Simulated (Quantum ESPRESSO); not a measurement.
# ZnS (F-43m): zone-centre phonons

Which modes does ZnS (F-43m) have at the zone centre?

Main program and level: Quantum ESPRESSO 7.5; DFT LDA, scalar-relativistic, plane waves, PseudoDojo norm-conserving pseudopotentials.

Report form: the programs' logs are mostly left out.

The database entry behind the starting cell differs from later determinations by our own check (about 0.1 % short), so it need not match the best structure at ambient conditions.

### 1. Set-up

Symmetry: F-43m, No. 216, cubic system. The conventional cell has a = 5.404 Å, b = 5.404 Å, c = 5.404 Å, α = 90.00°, β = 90.00°, γ = 90.00°. Nearest to Zn lie 4 S at 2.34 Å. S has 4 Zn at 2.34 Å nearest. Farther neighbours and most contacts between anions are not listed.

### 2. A probe with smearing

Before anything dear is run, a loose run with smearing shows whether this is a metal and how far the cell is from rest.

probe.in reads:

```
&control
   calculation = 'scf'
   prefix = 'x'
   outdir = './tmp'
   pseudo_dir = './pseudo'
   tprnfor = .true.
   tstress = .true.
   verbosity = 'high'
/
&system
   ibrav = 0
   nat = 2
   ntyp = 2
   ecutwfc = 92.0
   occupations = 'smearing'
   smearing = 'gaussian'
   degauss = 0.01
/
&electrons
   conv_thr = 1.0d-07
   mixing_beta = 0.7
   electron_maxstep = 100
/
ATOMIC_SPECIES
 Zn     65.3800  Zn.upf
 S      32.0600  S.upf
CELL_PARAMETERS angstrom
    -2.702000000    0.000000000    2.702000000
     0.000000000    2.702000000    2.702000000
    -2.702000000    2.702000000    0.000000000
ATOMIC_POSITIONS crystal
 Zn     0.250000000   0.250000000   0.250000000
 S      0.000000000   0.000000000   0.000000000
K_POINTS automatic
 6 6 6 0 0 0
```

Run with:

```sh
> OMP_NUM_THREADS=1 mpirun -n 8 pw.x -nk 8 -in probe.in > probe.out
```

Run time: 2.9 s. Hardware: 8 MPI ranks of Arm Neoverse V2, shared host.

Numbers from this step:

| Property | Result |
| --- | --- |
| volume per atom | 19.73 Å³ |
| pressure | -4.381 GPa |
| gap on the k-mesh | 1.857 eV |

A gap of 1.9 eV opens on this mesh, so the crystal is taken as an insulator; the start stands at -4.4 GPa.

### 3. Relaxation

The relaxation runs at a cutoff a fifth above that of the response, since stress converges more slowly with the basis than frequencies do. Forces and stress are brought to rest with tight thresholds.

relax.in reads:

```
&control
   calculation = 'vc-relax'
   prefix = 'x'
   outdir = './tmp'
   pseudo_dir = './pseudo'
   tprnfor = .true.
   tstress = .true.
   forc_conv_thr = 2.0d-05
   etot_conv_thr = 1.0d-07
   nstep = 40
/
&system
   ibrav = 0
   nat = 2
   ntyp = 2
   ecutwfc = 110
   occupations = 'fixed'
   nbnd = 15
/
&electrons
   conv_thr = 1.0d-11
   mixing_beta = 0.7
   electron_maxstep = 100
/
&ions
/
&cell
   press_conv_thr = 0.2
/
ATOMIC_SPECIES
 Zn     65.3800  Zn.upf
 S      32.0600  S.upf
CELL_PARAMETERS angstrom
    -2.702000000    0.000000000    2.702000000
     0.000000000    2.702000000    2.702000000
    -2.702000000    2.702000000    0.000000000
ATOMIC_POSITIONS crystal
 Zn     0.250000000   0.250000000   0.250000000
 S      0.000000000   0.000000000   0.000000000
K_POINTS automatic
 8 8 8 0 0 0
```

Run with:

```sh
> OMP_NUM_THREADS=1 mpirun -n 8 pw.x -nk 8 -in relax.in > relax.out
```

It took 32 s on 8 MPI ranks.

Step by step:

```csv
step,energy less that of the first step (eV),largest force (eV/Å),pressure (GPa),volume (Å³)
1,0.0000,0.0000,-4.45,39.45
2,-0.0204,0.0000,-2.89,38.57
3,-0.0334,0.0000,-0.21,37.26
4,-0.0335,0.0000,0.01,37.16
5,-0.0335,0.0000,0.00,37.17
6,-0.0335,0.0000,0.00,37.17
```

```csv
"conventional cell, symmetrised",before,after,change
a (Å),5.404,5.298,-2.0 %
b (Å),5.404,5.298,-2.0 %
c (Å),5.404,5.298,-2.0 %
volume (Å³/atom),19.73,18.58,-5.8 %
```

Final coordinates:

```xyz
2
Lattice="-2.6488 0.0000 2.6488 0.0000 2.6488 2.6488 -2.6488 2.6488 0.0000" Properties=species:S:1:pos:R:3 pbc="T T T"
Zn   -1.3244    1.3244    1.3244
S     0.0000    0.0000    0.0000
```

The last row of the table of steps is pw.x's closing run on a basis chosen anew for the final cell, so its energy can jump.

Numbers from this step:

```yaml
volume_per_atom: 18.58 Å³
pressure: 0 GPa
gap_on_the_k_mesh: 2.123 eV
```

The volume changes by -5.8 % from the cell with which this run began.

### 4. Self-consistent run for the response

The response is built on this ground state, so it is converged far tighter than an energy would need. With a gap, occupations are fixed, which also allows the response to an electric field.

scf.in reads:

```
&control
   calculation = 'scf'
   prefix = 'x'
   outdir = './tmp'
   pseudo_dir = './pseudo'
   tprnfor = .true.
   tstress = .true.
/
&system
   ibrav = 0
   nat = 2
   ntyp = 2
   ecutwfc = 92.0
   occupations = 'fixed'
   nbnd = 15
/
&electrons
   conv_thr = 1.0d-12
   mixing_beta = 0.7
   electron_maxstep = 100
/
ATOMIC_SPECIES
 Zn     65.3800  Zn.upf
 S      32.0600  S.upf
CELL_PARAMETERS angstrom
    -2.648758154    0.000000000    2.648758154
     0.000000000    2.648758154    2.648758154
    -2.648758154    2.648758154    0.000000000
ATOMIC_POSITIONS crystal
 Zn     0.250000000   0.250000000   0.250000000
 S      0.000000000   0.000000000   0.000000000
K_POINTS automatic
 8 8 8 0 0 0
```

Run with:

```sh
> OMP_NUM_THREADS=1 mpirun -n 8 pw.x -nk 8 -in scf.in > scf.out
```

Elapsed: 5.5 s, on 8 MPI ranks.

Numbers from this step:

* pressure: -0.001 GPa

The cell stands at -0.001 GPa, close enough for phonons.

### 5. Linear response at Γ

At q = 0 one unit cell holds all displacements; symmetry groups them into irreducible representations that are solved one by one. The response to a field gives ε∞ and the Born charges, which polar modes need.

ph.in reads:

```
phonons
&inputph
   prefix = 'x'
   outdir = './tmp'
   fildyn = 'g.dyn'
   tr2_ph = 1.0d-18
   epsil = .true.
/
0.000000000000 0.000000000000 0.000000000000
```

Run with:

```sh
> OMP_NUM_THREADS=1 mpirun -n 8 ph.x -nk 8 -in ph.in > ph.out
```

The job ended after 2.5 min (8 MPI ranks; 20 min of CPU time).

Read from the output:

```
miss of the charge sum rule                                       : 0.01927 e
largest acoustic frequency at the zone centre before the sum rule : 3.07 cm⁻¹
highest optical zone-centre mode (no LO-TO term)                  : 291.2 cm⁻¹
lowest optical zone-centre mode                                   : 291.2 cm⁻¹
mean high-frequency dielectric constant                           : 6.348
largest Born charge in size (third of the trace)                  : 1.929 e
```

Born charge (rows field, columns displacement), before the sum rule (e), principal values of the symmetric part by kind of site:

```csv
atom,atoms with these values,low,middle,high,mean
Zn1,1,1.91,1.91,1.91,1.91
S2,1,-1.93,-1.93,-1.93,-1.93
```

In full for Zn1:

```
1.91 0.00 0.00
0.00 1.91 0.00
0.00 0.00 1.91
```

High-frequency dielectric tensor:

```
6.35 0.00 0.00
0.00 6.35 0.00
0.00 0.00 6.35
```

The acoustic modes at Γ come out as far as 3.1 cm⁻¹ from zero, where they should vanish, a small numerical error; the Born charges miss their sum rule by 0.019 e, which is good.

### 6. Modes with the sum rule

A rigid shift of the crystal must cost nothing, but grids and finite bases break this; the acoustic sum rule is imposed before the matrix is diagonalised again. With Born charges the intensities follow, and the static dielectric tensor.

dynmat.in reads:

```
&input
   fildyn = 'g.dyn'
   asr = 'simple'
   fileig = 'dynmat.eig'
   lperm = .true.
/
```

Run with:

```sh
> dynmat.x -in dynmat.in > dynmat.out
```

The job ended after 0.47 s (1 thread).

Numbers from this step:

- mean static dielectric constant: 9.022

Unit eigenvectors of the mass-weighted matrix after the sum rule; no LO-TO term. The modes at Γ (shares of kinetic energy by element, %):

```csv
mode,frequency (cm⁻¹),symmetry,Zn %,S %
1,0.0,acoustic,67,33
2,0.0,acoustic,67,33
3,0.0,acoustic,67,33
4,291.2,T2,33,67
5,291.2,T2,33,67
6,291.2,T2,33,67
```

Displacements in mode 5 (291.2 cm⁻¹), the largest set to 1:
```
Zn1  0.00 -0.05 -0.49
S2   0.01  0.09  1.00
```

Degenerate modes summed, no LO-TO term. Lines of the infrared spectrum (strongest = 100):

```csv
position (cm⁻¹),lines merged,label,"IR intensity, relative"
291,3,T2,100
```

Static dielectric tensor (ions relaxed, fixed cell):

```
9.02 0.00 0.00
0.00 9.02 0.00
0.00 0.00 9.02
```

The rule moves no optical mode by more than 0.1 cm⁻¹.

### 7. Modes along a direction of q (1 0 0)

A longitudinal polar mode sets up a macroscopic field that stiffens it; the term hangs on the direction from which q goes to zero.

dynmat.in reads:

```
&input
   fildyn = 'g.dyn'
   asr = 'simple'
   fileig = 'dynmat.eig'
   q(1) = 1.0
   q(2) = 0.0
   q(3) = 0.0
/
```

Run with:

```sh
> dynmat.x -in dynmat.in > dynmat.out
```

Run time: 0.47 s. Hardware: 1 thread.

Read from the output:

- highest mode moved by the LO-TO term: 347.1 cm⁻¹

Zone-centre frequencies as printed; negative means imaginary. Modes:

```csv
mode,frequency (cm⁻¹)
1,0
2,0
3,0
4,291.2
5,291.2
6,347.1
```

The field moves one mode, from 291 to 347 cm⁻¹; the others stay.

### 8. Results

| Quantity | Value |
| --- | --- |
| space group after relaxation | F-43m |
| volume per atom | 18.6 Å³ |
| gap on the k-mesh | 2.12 eV |
| highest optical zone-centre mode (no LO-TO term) | 291.2 cm⁻¹ |
| highest mode moved by the LO-TO term | 347.1 cm⁻¹ |
| mean high-frequency dielectric constant | 6.35 |
| largest Born charge in size (third of the trace) | 1.93 e |
| mean static dielectric constant | 9.02 |
| imaginary optical modes at the zone centre (no q mesh in this session) | none |

**Reading.** At the LDA level the optical modes of ZnS (F-43m) at the zone centre (no LO-TO term) lie at 291 cm⁻¹. Along the directions run, the highest mode that the macroscopic field moves lies at 347 cm⁻¹. Lattice motion raises the mean dielectric constant from 6.348 to 9.022. The Born charge of Zn is 1.910 e against a formal charge of +2, close to the ionic value. The Lyddane-Sachs-Teller relation holds: (ωLO/ωTO)² is 1.42 and ε₀/ε∞ is 1.42. These are harmonic frequencies at zero temperature: anharmonic shifts and linewidths and thermal expansion are left out.

[Host names and launcher messages were left out of these logs when they were recorded.]

[Logs are printed without paths, hosts, clocks, repeated set-up lines and the standing remarks that a program may print on its own settings, such as how far it seeks lower states.]

[Hosts, paths, dates, database ids (printed as entryN), source tags and the programs' standing remarks are cut or masked in the printed files.]
